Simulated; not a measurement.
# BaLiF3 (Pm-3m): V_F, q = −1, part 2 of 2

How does the lattice of BaLiF3 (Pm-3m) respond to V_F at charge −1, and which states lie at the filling edge? The model is a cell of 80 host atoms with 1 F taken out.

Plane-wave PAW DFT, LDA; relaxation and single points of a defect supercell at fixed charge in a uniform background.

So far: The structure; Relaxation, LDA.

### 3. Single point on the relaxed structure

Level of this step: plane-wave PAW DFT, LDA; single point of a charged defect supercell on the structure relaxed with LDA.

This run also reports how far each state near the gap is spread.

qm1.point/input.yaml reads:

```yaml
crystal:
  checkpoint: "../qm1.relax.run"
  host: checkpoint
total_charge: -1
basis:
  ecutwfc: 420
  xc_grid: 2
hamiltonian:
  xc: lda
kpoints:
  mp_grid: { grid: [1, 1, 1], shift: [0.25, 0.25, 0.25] }
scf:
  occupations: { method: fixed }
  max_iter: 80
output:
  forces: true
  eigenvalues: true
  charged_corrections:
    epsilon: 2.74
    static_epsilon: 12.77
    defect_position: [0.5, 0.25, 0.75]
  eigenstates: { localisation: true }
  populations: true
  band_densities: [{ bands: [v1, v1] }, { bands: [c1, c1] }]
  write_density: true
  write_potential: true
  volumetric_format: npy
  elf: true
checkpoint:
  write: "../qm1.point.run"
  compress: false
  write_wavefunctions: false
  write_every: 100000
```

Command:

```bash
$ dft run input.yaml --threads 4 --pin off --max-ram 6594MiB --backend cpu --events-out ev --progress --plain --runs-dir out
```

Numbers of over 12 decimals in the logs are rounded to 6 here.

Output:

```text
[...]
crystal.checkpoint: the structure is that of <dir>, a `relax` run, at its step 6: its result, under lda at a charge of -1 e; 79 atoms read, 0 with a starting moment; no density is read with it (checkpoint.read); crystal.structure_sha256 for this input is
[...]
Crystal: 79 atoms, lattice volume = 940.364 Å³
Basis set: ecut = 420 eV, 18421 PW (Γ), exchange–correlation on 150×150×150 points (8 copies of the dense FFT grid, shifted against one another)
Bands: 348, of which v1, the nominal top of the filled ones, is band 269 counted from 1 (268 counted from 0)
Symmetry: 1 space group operations
[...]
k-points: 1
[...]
SCF iter   1: F=—  HF=-133147.654783 eV  |F-HF|=—  |Δ(HF+E_count)|=         —  Δρ=2.82e-2  dr2=8.62e0  ethr=1.77e-3  ⟨swp⟩=5.0  Hψ=1144  notcnv=0  defer=77
[...]
SCF iter  11: F=-133144.966088 eV  HF=-133144.966088 eV  |F-HF|=1.02e-8  |Δ(HF+E_count)|=   7.98e-8  Δρ=1.48e-6  dr2=1.53e-8  ethr=1.86e-11  ⟨swp⟩=6.0  Hψ=2201  notcnv=0
SCF 1 converged in 11 iterations: F = -133144.966088 eV  dr2 = 1.53e-8
[...]
SCF converged after 11 iterations
Free energy (F): -133144.966088 eV
[...]
Internal energy: -133144.966088 eV  (E = F + TS)
E sigma→0 (E₀):  -133144.966088 eV
Fermi energy:    11.629812 eV
[...]
--- Forces (eV/Å), atoms counted from 1 ---
  atom   1  Ba    -0.00034443    -0.00088054     0.00169035
  atom   2  Ba     0.00026316     0.00034136     0.00003051
  [... 5 atoms left out ...]
  atom   8  F      0.00040134     0.00085142     0.00043965
  [... 3 atoms left out ...]
  atom  12  Ba    -0.00056740    -0.00134369    -0.00183999
  [... 1 atom left out ...]
  atom  14  Li     0.00004947    -0.00003383     0.00010461
  [... 25 atoms left out ...]
  atom  40  F      0.00042448     0.00063218     0.00065461
  atom  41  Ba    -0.00070058    -0.00219852     0.00260628
  [... 10 atoms left out ...]
  atom  52  Ba     0.00038962     0.00231066     0.00226292
  atom  53  Li     0.00015856    -0.00015228     0.00000815
  [... 4 atoms left out ...]
  atom  58  F     -0.00051321     0.00068350     0.00118874
  [... 11 atoms left out ...]
  atom  70  Ba     0.00007587     0.00171594    -0.00178552
  [... 5 atoms left out ...]
  atom  76  F      0.00008280    -0.00080333    -0.00090334
  [... 3 atoms left out ...]
  max |Σ_I F_I| component: 2.15e-6 eV/Å
--- Charged-cell corrections in eV (Makov–Payne, q = -1.000 e, ε = 2.740 of the electrons, 12.770 with the ions) ---
[...]
E_corr1          = +0.774662  (monopole, q²α_M/2εL)
  F Makov-Payne    = n/a  (the rows are of the electrons' constant alone; dft place-levels tells what screens the charge)
[...]
--- Band table (eV) ---
[...]
--- Löwdin populations: 79 sites ---
  site symbol       q [e]
     0     Ba      8.1504
     1     Ba      8.1542
  [... 5 atoms left out ...]
     7      F      7.7452
  [... 3 atoms left out ...]
    11     Ba      8.1951
  [... 1 atom left out ...]
    13     Li      2.4304
  [... 25 atoms left out ...]
    39      F      7.7452
    40     Ba      8.2007
  [... 10 atoms left out ...]
    51     Ba      8.1951
    52     Li      2.4304
  [... 4 atoms left out ...]
    57      F      7.7449
  [... 11 atoms left out ...]
    69     Ba      8.2007
  [... 5 atoms left out ...]
    75      F      7.7449
  [... 3 atoms left out ...]
  spilling = 0.011368 (of n_electrons = 538.000000)
--- Band densities, each state counted as filled ---
  window                                       electrons  max residual (eV)  cut levels
  bands: [v1, v1]                               2.000000             1.3e-9           0
  bands: [c1, c1]                               2.000000             6.0e-5           0
```

Wall time 42 s (4 threads of Arm Neoverse V1, shared host); peak memory 1.9 GiB.

Reading the cycles: dr2 is the Hartree energy of the density residual (eV), the measure of convergence; HF is the Harris–Foulkes estimate of the energy, which meets the free energy F at convergence.

From eigenstates.tsv, first k-point; energies on the run's zero. The participation number counts the atoms that a state is spread over, of 79; bands count from 0.

```tsv
spin	band	energy (eV)	occupation	participation	largest share on	share
both	263	5.138	2.00	41.1	F5	0.04
both	264	5.160	2.00	45.7	F64	0.03
both	265	5.168	2.00	36.8	F15	0.06
both	266	5.262	2.00	47.9	F15	0.04
both	267	5.262	2.00	49.5	F64	0.03
both	268	11.630	2.00	13.0	Li14	0.14
both	269	12.211	0.00	45.0	Ba1	0.03
both	270	12.369	0.00	45.5	Li14	0.04
both	271	13.440	0.00	28.5	Ba12	0.10
both	272	13.454	0.00	33.2	Ba52	0.07
both	273	13.530	0.00	37.1	Ba61	0.07
```

Under LDA at one point at (¼, ¼, ¼), the highest filled state is spread over 13 of 79 atoms, and the lowest empty one, 0.58 eV above it, is spread over 45 of 79 atoms.

Valence electrons by atom (Löwdin), nearest atoms first, with the excess over far atoms of the same element, which can also hold differences between inequivalent host sites (the log counts sites from 0):

```tsv
atom	distance from the centre (Å)	electrons	excess
Li14	1.93	2.430	0.113
Li53	1.93	2.430	0.113
Ba12	2.70	8.195	0.045
Ba70	2.70	8.201	0.050
Ba52	2.71	8.195	0.045
Ba41	2.71	8.201	0.050
F40	2.78	7.745	0.003
F76	2.78	7.745	0.003
```

Smooth density of the highest filled band in the ac plane at fractional y = 0.250, through the centre, with atoms of Ba and F within 0.45 Å of it.

Ten steps, logarithmic in the rise over the least value, from '0' (0.00 Å⁻³) to '9' (0.10 Å⁻³), each cell a mean:
```
0000000364012136520000001000000
0000122111345543211221000000000
0110134303567777641244201110000
0233325533678998875346413431000
3235654553689999998645535653133
7635776443689999999863435775347
6633576435468999999975444676435
1111355336536889999875255345431
0000122114532577888875235412221
0000000002331135667653102320000
0000000000111134234321431111000
0000000100000026620002662000000
1000000010000036510001246310000
0000000000000013420011013321000
0000010000000011210011101221100
0000001000000000111001100111000
0001000000100011001110100111001
3101110000110024300121000111003
3200111000111013310011000011001
0000111011011100000000001100000
0001111001100111000000000100000
0001222101100122110000000000000
0000135400100035410000000000000
1000014553000146510000010000000
```
Columns run along a (11.0 Å), rows up along c (11.0 Å). Atoms in or near the plane, at fractional coordinates: Ba at (0.25, 0.25), F at (0.00, 0.25), F at (0.25, 0.00), F at (0.00, 0.00), Ba at (0.25, 0.75), F at (0.00, 0.75), F at (0.25, 0.50), F at (0.00, 0.50), Ba at (0.75, 0.25), F at (0.50, 0.25), F at (0.75, 0.00), F at (0.50, 0.00), Ba at (0.75, 0.75), F at (0.75, 0.50) and more.

Smooth density of the lowest empty band in the ac plane at fractional y = 0.250, through the centre, with atoms of Ba and F within 0.45 Å of it.

Ten steps, logarithmic in the rise over the least value, from '0' (0.00 × 1e-3 Å⁻³) to '9' (5.88 × 1e-3 Å⁻³), each cell a mean:
```
8730003785100047640001688400026
3444312444331023445421344332012
5677753677654124677762677765313
5689986799875313578996689876422
3567998689865311357898689876532
3223467777642100012456777653223
4334578877876421013567877886543
3246789976999764124679986899875
4225678884689875313578885589876
4203456664256665411456665256665
5200114652012234310112553102235
9620016996100268840003797300059
8730004796200058861001698500037
4444302344321013433310245321012
5677753677654114567763577654213
5678985799875313578997589876422
3567997789875433457898679876432
4223467777543224322457777653223
4334578777876433334567877886543
3245789977998764235679986899875
4224678874788865314678886589876
4202345553256654301455665246665
5200026751011266400113663102236
9720026995100389840004897300058
```
Columns run along a (11.0 Å), rows up along c (11.0 Å). Atoms in or near the plane, at fractional coordinates: Ba at (0.25, 0.25), F at (0.00, 0.25), F at (0.25, 0.00), F at (0.00, 0.00), Ba at (0.25, 0.75), F at (0.00, 0.75), F at (0.25, 0.50), F at (0.00, 0.50), Ba at (0.75, 0.25), F at (0.50, 0.25), F at (0.75, 0.00), F at (0.50, 0.00), Ba at (0.75, 0.75), F at (0.75, 0.50) and more.

Electrostatic potential energy in the ac plane at fractional y = 0.250, through the centre, with atoms of Ba and F within 0.45 Å of it. With pseudopotentials it is smooth inside the atoms' cores, unlike the true potential.

Ten even steps from '_' (-35 eV) to '@' (13 eV), each cell a mean:
```
__..**@@@@@@##--__::%%@@@@@@**::..--@@@@@@@@++....++@@@@@@%%--
####%%@@@@@@@@@@####@@@@@@@@@@%%##%%@@@@@@@@@@%%**%%@@@@@@@@@@
@@@@@@@@%%%%%%%%@@@@@@@@@@@@@@@@@@@@@@%%%%%%%%@@@@@@@@@@@@@@@@
@@@@@@%%##++====**%%@@@@@@@@@@@@@@@@@@##++====++##@@@@@@@@@@@@
++%%@@%%**--..__..==##@@@@@@@@@@@@@@@@##==..__..--**%%@@@@++--
__--%%@@##--..____..==##@@@@@@@@@@@@@@%%==..______--**@@@@==__
__..**@@%%**--______::++%%@@@@@@@@@@@@@@##--..____..==%%@@%%--
##**%%@@@@%%##==::::--++%%@@@@@@@@@@@@@@@@##==::..::==##@@@@@@
@@@@@@@@@@@@@@%%##****##%%@@@@@@@@@@@@@@@@@@%%##****##%%@@@@@@
@@@@@@@@@@@@@@@@@@%%%%@@@@@@@@@@@@@@@@@@@@@@@@@@@@%%%%@@@@@@@@
++%%@@@@@@%%==--**@@@@@@@@%%====##@@@@@@@@##==++%%@@@@@@@@++--
__--%%@@@@%%--____++@@@@@@%%..__..**@@@@@@**____::##@@@@@@==__
__..**@@@@@@##::__::%%@@@@@@**..__--@@@@@@@@==____==@@@@@@%%--
##**%%@@@@@@@@%%####@@@@@@@@@@%%****@@@@@@@@@@##**##@@@@@@@@@@
@@@@@@@@%%%%%%%%@@@@@@@@@@@@@@@@@@@@@@%%%%##%%%%@@@@@@@@@@@@@@
@@@@@@%%##++====**%%@@@@@@@@@@@@@@@@@@##++====++##%%@@@@@@@@@@
++@@@@%%**::..__..==##@@@@%%--==##@@@@##==..__..--**%%@@@@++--
__--%%@@##--______..==##@@##..__..**@@%%++..______::**%%@@==__
__..**@@%%**::______::**%%@@**..__--@@@@##==..____..==##@@%%--
##**%%@@@@%%**--::..--**%%@@@@%%**##@@@@@@##++::..::==##@@@@@@
@@@@@@@@@@@@@@%%**++**##%%@@@@@@@@@@@@@@@@@@%%##****##%%@@@@@@
@@@@@@@@@@@@@@@@@@%%%%@@@@@@@@@@@@@@@@@@@@@@@@@@@@%%%%@@@@@@@@
++%%@@@@@@%%----++@@@@@@@@##----**@@@@@@@@**--==%%@@@@@@@@++--
__--%%@@@@%%::____++@@@@@@##..____**@@@@@@**____::##@@@@@@==__
```
Columns run along a (11.0 Å; values clipped at the 3rd and 97th percentile), rows up along c (11.0 Å). Atoms in or near the plane, at fractional coordinates: Ba at (0.25, 0.25), F at (0.00, 0.25), F at (0.25, 0.00), F at (0.00, 0.00), Ba at (0.25, 0.75), F at (0.00, 0.75), F at (0.25, 0.50), F at (0.00, 0.50), Ba at (0.75, 0.25), F at (0.50, 0.25), F at (0.75, 0.00), F at (0.50, 0.00), Ba at (0.75, 0.75), F at (0.75, 0.50) and more.

From the caveats of place-levels on the LDA run of this state at one point at (¼, ¼, ¼), each cut to its opening words:

- charge −1: how wide its charge is, is not read beside other atoms or cores, and a band state would take no correction

### 4. What came out

| Property | Result |
| --- | --- |
| charge | −1 |
| total moment | none, the run has no spin polarisation |
| energy gained in the first finished relaxation of this state as set up | 1.11 eV, from the randomly displaced start |
| largest displacement from the ideal sites | 0.05 Å |
| atoms nearest to the centre | Li 1.93, Li 1.93, Ba 2.70, Ba 2.70, Ba 2.71, Ba 2.71 Å |
| correction by place-levels, image charge and alignment (LDA) | 0.24 eV |
| highest filled state at the first k-point | spread over 13 of 79 atoms |
| lowest empty state at the first k-point | 0.58 eV above it, spread over 45 of 79 atoms |

**Reading.** At charge −1 the cell relaxes by 1.11 eV from its start (a figure that depends in part on that start) in its first finished relaxation; after the last one (LDA) atoms stand up to 0.05 Å from the ideal sites; at the first k-point the highest filled state is spread over 13 of 79 atoms and the lowest empty one lies 0.58 eV above it. place-levels (LDA) holds charge −1 at 0 μB, and puts (0/−1) at 6.56 eV above the valence top, with a gap of 6.66 eV. The energy fell by 1.107 eV from the randomly displaced start; against the sites as typed, Ba52 ends farthest off, by 0.05 Å, once the mean shift is taken out. Filled and empty levels lie under 1 eV apart, and no spin-polarised run was made, so a triplet could lie lower. Limits: one k-point off the zone centre stands for the whole zone; LDA makes the gap too small and tends to spread out bound carriers; spin–orbit coupling, which can matter with heavy atoms, is left out.

[Logs are printed without paths, hosts, clocks, repeated set-up lines and the standing remarks that a program may print on its own settings, such as how far it seeks lower states.]

[Hosts, paths, dates, database ids (printed as entryN), source tags and the programs' standing remarks are cut or masked in the printed files.]

[A defect's name tells the site on which it was built; relaxed atoms can leave that site.]

[For some hosts the program warned that the k-mesh of the response run may be too coarse for force constants and the static dielectric constant; such warnings are not shown here.]
